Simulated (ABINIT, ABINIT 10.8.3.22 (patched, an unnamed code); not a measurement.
# NaCl (Fm-3m): G0W0 with ABINIT, start to end

Wanted: ground state, empty states, screening and self-energy for NaCl (Fm-3m).

Main program and level: ABINIT 10.8.3.22 (patched build); PBE and many-body steps on it, plane waves.

The database entry behind the starting cell differs from later determinations by our own check (an axis about 0.4 % short against later determinations), so it need not match the best structure at ambient conditions.

## (1) The structure

Symmetry: Fm-3m, No. 225, cubic system. Conventional cell: a = 5.620 Å, b = 5.620 Å, c = 5.620 Å, α = 90.00°, β = 90.00°, γ = 90.00°. Nearest to Na lie 6 Cl at 2.81 Å. Nearest to Cl lie 6 Na at 2.81 Å. Farther neighbours and most contacts between anions are not listed.

The cell and positions come from the Crystallography Open Database and are kept as given unless a step says otherwise.

## (2) Ground state

This step: ABINIT 10.8.3.22 (patched build); DFT, PBE, plane waves, norm-conserving pseudopotentials.

The ground-state density comes first.

run.abi reads:

```
acell 3*1.0 Angstrom
rprim 
  0.000000000000 2.810000000000 2.810000000000
  2.810000000000 0.000000000000 2.810000000000
  2.810000000000 2.810000000000 0.000000000000
ntypat 2
znucl 11 17
natom 2
typat 1 2
xred 
  0.000000000000 0.000000000000 0.000000000000
  0.500000000000 0.500000000000 0.500000000000
pp_dirpath "pseudos"
pseudos "Na.upf, Cl.upf"
ecut 38
ngkpt 6 6 6
nshiftk 1
shiftk 0 0 0
kptopt 1
chksymbreak 0
nband 13
occopt 1
tolvrs 1e-10
nstep 60
prtwf 0
optforces 0
optstress 0
indata_prefix "in"
outdata_prefix "out"
tmpdata_prefix "tmp"
```

The run is started by

```sh
$ abinit run.abi > log
```

Numbers of over 12 decimals in the logs are rounded to 6 here.

Output:

```text
.Version 10.8.3.22 of ABINIT. v10.8.2 released Aug 2026.

 Symmetries : space group Fm -3 m (#225); Bravais cF (face-center cubic)
================================================================================
 Values of the parameters that define the memory need of the present run
     intxc =       0    ionmov =       0      iscf =       7    lmnmax =       6
     lnmax =       6     mgfft =      45  mpssoang =       3    mqgrid =    3001
     natom =       2  nloc_mem =       1    nspden =       1   nspinor =       1
    nsppol =       1      nsym =      48    n1xccc =    2501    ntypat =       2
    occopt =       1   xclevel =       2
-    mband =          13        mffmem =           1         mkmem =          16
       mpw =        3377          nfft =       91125          nkpt =          16
================================================================================
  Rough estimation (10% accuracy) of disk space for files :
================================================================================

--------------------------------------------------------------------------------
------------- Echo of variables that govern the present computation ------------
--------------------------------------------------------------------------------
 -outvars: echo values of preprocessed input variables --------
            acell      1.8897261259E+00  1.8897261259E+00  1.8897261259E+00 Bohr

      chksymbreak           0
             ecut      3.80000000E+01 Hartree
-          fftalg         112

              ixc     -101130
              kpt      0.00000000E+00  0.00000000E+00  0.00000000E+00
                       1.66666667E-01  0.00000000E+00  0.00000000E+00
                       3.33333333E-01  0.00000000E+00  0.00000000E+00
                       5.00000000E-01  0.00000000E+00  0.00000000E+00
                       1.66666667E-01  1.66666667E-01  0.00000000E+00
                       3.33333333E-01  1.66666667E-01  0.00000000E+00
                       5.00000000E-01  1.66666667E-01  0.00000000E+00
                      -3.33333333E-01  1.66666667E-01  0.00000000E+00
                      -1.66666667E-01  1.66666667E-01  0.00000000E+00
   [... 5 further rows ...]
                      -3.33333333E-01  3.33333333E-01  1.66666667E-01
                      -3.33333333E-01  5.00000000E-01  1.66666667E-01
         kptrlatt        6    0    0      0    6    0      0    0    6
          kptrlen      4.50579507E+01
P           mkmem          16
            natom           2
            nband          13
            ngfft          45      45      45
             nkpt          16
            nstep          60
             nsym          48
           ntypat           2
              occ      2.000000  2.000000  2.000000  2.000000  2.000000  2.000000
                       2.000000  2.000000  0.000000  0.000000  0.000000  0.000000
                       0.000000
        optforces           0
        optstress           0
            prtwf           0
            rprim      0.0000000000E+00  2.8100000000E+00  2.8100000000E+00
[...]
spgroup         225

           tolvrs      1.00000000E-10

             xred      0.0000000000E+00  0.0000000000E+00  0.0000000000E+00
[...]
znucl       11.00000   17.00000

================================================================================

 chkinp: Checking input parameters for consistency.

================================================================================
== DATASET  1 ==================================================================
-   mpi_nproc: 1, omp_nthreads: -1 (-1 if OMP is not activated)

--- !DatasetInfo
iteration_state: {dtset: 1, }
dimensions: {natom: 2, nkpt: 16, mband: 13, nsppol: 1, nspinor: 1, nspden: 1, mpw: 3377, }
cutoff_energies: {ecut:  38.0, pawecutdg:  -1.0, }
electrons: {nelect:   1.60000000E+01, charge:   0.00000000E+00, occopt:   1.00000000E+00, tsmear:   1.00000000E-02, }

 Real(R)+Recip(G) space primitive vectors, cartesian coordinates (Bohr,Bohr^-1):
 R(1)=  0.0000000  5.3101304  5.3101304  G(1)= -0.0941596  0.0941596  0.0941596
 R(2)=  5.3101304  0.0000000  5.3101304  G(2)=  0.0941596 -0.0941596  0.0941596
 R(3)=  5.3101304  5.3101304  0.0000000  G(3)=  0.0941596  0.0941596 -0.0941596
 Unit cell volume ucvol=  2.9946465E+02 bohr^3
 Angles (23,13,12)=  6.00000000E+01  6.00000000E+01  6.00000000E+01 degrees

 getcut: wavevector=  0.0000  0.0000  0.0000  ngfft=  45  45  45
         ecut(hartree)=     38.000   => boxcut(ratio)=   2.11142

--- Pseudopotential description ------------------------------------------------
- Na Generated using ONCVPSP code by D. R. Hamann
- 11.00000   9.00000  171031                  znucl, zion, pspdat
12 -101130 1 -1 1992                          pspcod,pspxc,lmax,lloc,mmax
     nproj     2     2     0
  pspatm : epsatm=    9.36084378
         --- l  ekb(1:nproj) -->
[...]
pspatm: atomic psp has been read  and splines computed

- Cl Generated using ONCVPSP code by D. R. Hamann
- 17.00000   7.00000  171031                  znucl, zion, pspdat
12 -101130 2 -1 1028                          pspcod,pspxc,lmax,lloc,mmax
     nproj     2     2     2
  pspatm : epsatm=    9.12776517
         --- l  ekb(1:nproj) -->
[...]
2   -2.938609   -0.805455
 pspatm: atomic psp has been read  and splines computed

   2.95817743E+02                                ecore*ucvol(ha*bohr**3)
--------------------------------------------------------------------------------

_setup2: Arith. and geom. avg. npw (full set) are    3353.282    3353.266

================================================================================

--- !BeginCycle
iteration_state: {dtset: 1, }
solver: {iscf: 7, nstep: 60, nline: 4, wfoptalg: 0, }
tolerances: {tolvrs: 1.00E-10, }

     iter   Etot(hartree)      deltaE(h)  residm     vres2
 ETOT  1  -62.210141125567    -6.221E+01 1.442E-01 1.103E+02
 ETOT  2  -62.245036518895    -3.490E-02 1.735E-03 9.286E+00
 ETOT  3  -62.246103774477    -1.067E-03 3.238E-04 4.789E-01
 ETOT  4  -62.246123365856    -1.959E-05 5.804E-05 4.443E-02
 ETOT  5  -62.246124953470    -1.588E-06 3.161E-05 2.052E-03
 ETOT  6  -62.246125381955    -4.285E-07 1.100E-05 3.957E-05
 ETOT  7  -62.246125384849    -2.894E-09 4.661E-05 3.905E-07
 ETOT  8  -62.246125384858    -8.356E-12 2.216E-05 1.135E-08
 ETOT  9  -62.246125384855     2.359E-12 7.450E-05 3.136E-11

 At SCF step    9       vres2   =  3.14E-11 < tolvrs=  1.00E-10 =>converged.

--- !ResultsGS
iteration_state: {dtset: 1, }
comment   : Summary of ground state results
lattice_vectors:
- [  0.0000000,   5.3101304,   5.3101304, ]
- [  5.3101304,   0.0000000,   5.3101304, ]
- [  5.3101304,   5.3101304,   0.0000000, ]
lattice_lengths: [   7.50966,    7.50966,    7.50966, ]
lattice_angles: [ 60.000,  60.000,  60.000, ] # degrees, (23, 13, 12)
lattice_volume:   2.9946465E+02
convergence: {deltae:  2.359E-12, res2:  3.136E-11, residm:  7.450E-05, diffor:  0.000E+00, }
etotal    :  -6.22461254E+01
entropy   :   0.00000000E+00
fermie    :  -1.97941144E-02
cartesian_stress_tensor: null
pressure_GPa: null
xred      :
- [  0.0000E+00,   0.0000E+00,   0.0000E+00, Na]
- [  5.0000E-01,   5.0000E-01,   5.0000E-01, Cl]
cartesian_forces: null
force_length_stats: {min: null, max: null, mean: null, }

 Integrated electronic density in atomic spheres:
 ------------------------------------------------
 Atom  Sphere_radius  Integrated_density
    1        2.00000          7.93502278
    2        2.00000          5.09664831
================================================================================

 ----iterations are completed or convergence reached----

 Mean square residual over all n,k,spin=   35.874E-08; max=  74.497E-06
 reduced coordinates (array xred) for    2 atoms
       0.000000000000      0.000000000000      0.000000000000
       0.500000000000      0.500000000000      0.500000000000
 rms dE/dt=  0.0000E+00; max dE/dt=  0.0000E+00; dE/dt below (all hartree)
    1       0.000000000000      0.000000000000      0.000000000000
    2       0.000000000000      0.000000000000      0.000000000000

 cartesian coordinates (angstrom) at end:
    1      0.000000     0.000000     0.000000
    2      2.810000     2.810000     2.810000
 length scales=  1.889726125908  1.889726125908  1.889726125908 bohr
              =  1.000000000000  1.000000000000  1.000000000000 angstroms
 prteigrs : about to open file out_EIG
 Fermi (or HOMO) energy (hartree) =  -0.01979   Average Vxc (hartree)=  -0.30314
 Eigenvalues (hartree) for nkpt=  16  k points:
 kpt#   1, nband= 13, wtk=  0.00463, kpt=  0.0000  0.0000  0.0000 (reduced coord)
  -1.81703   -0.78519   -0.78519   -0.78519   -0.48579   -0.01979   -0.01979   -0.01979
   0.16946    0.38673    0.38673    0.38673    0.46359
 prteigrs : prtvol=0 or 1, do not print more k-points.

--- !EnergyTerms
iteration_state     : {dtset: 1, }
comment             : Components of total free energy in Hartree
kinetic             :  3.34862313071808E+01
hartree             :  2.06310918540452E+01
xc                  : -1.14207246721135E+01
Ewald energy        : -3.45254426906187E+01
psp_core            :  9.87821926770297E-01
local_psp           : -5.87905077046435E+01
non_local_psp       : -1.26145954054759E+01
total_energy        : -6.22461253848552E+01
total_energy_eV     : -1.69380336016306E+03
band_energy         : -9.59497912475700E+00

== END DATASET(S) ==============================================================
================================================================================

 -outvars: echo values of variables after computation  --------
           etotal     -6.2246125385E+01
            nband          13
             nkpt          16
          spgroup         225
 [... the other variables as echoed above ...]

 Calculation completed.
```

The job ended after 21 s (1 MPI rank of Arm Neoverse V1, shared host; peak memory 0.09 GiB).

Numbers from this step:

* total energy: -1693.8034 eV
* gap: 5.150 eV
* k of the valence top: 0, 0, 0
* k of the conduction bottom: 0, 0, 0
* least direct gap: 5.150 eV

The gap is direct, at Γ.

[end of part 1 of 3]

[Paths, hosts, dates, memory and timing lines, banners, echoed tables and standing remarks are left out of the program output.]

[Logs are printed without paths, hosts, clocks, repeated set-up lines and the standing remarks that a program may print on its own settings, such as how far it seeks lower states.]

[Runs of the session that timed out or met a known fault of the program may be left out.]

[Hosts, paths, dates, database ids (printed as entryN), source tags and the programs' standing remarks are cut or masked in the printed files.]

[G0W0 gaps are taken among the corrected bands and points alone; a level outside them can change the order at an edge.]

[Where the unnamed code stands beside ABINIT at settings called matched, ABINIT's density can come from a denser mesh and the files from another edition; pairs whose starting gaps differed by over 0.03 eV were left out, so agreement reads better than it is.]
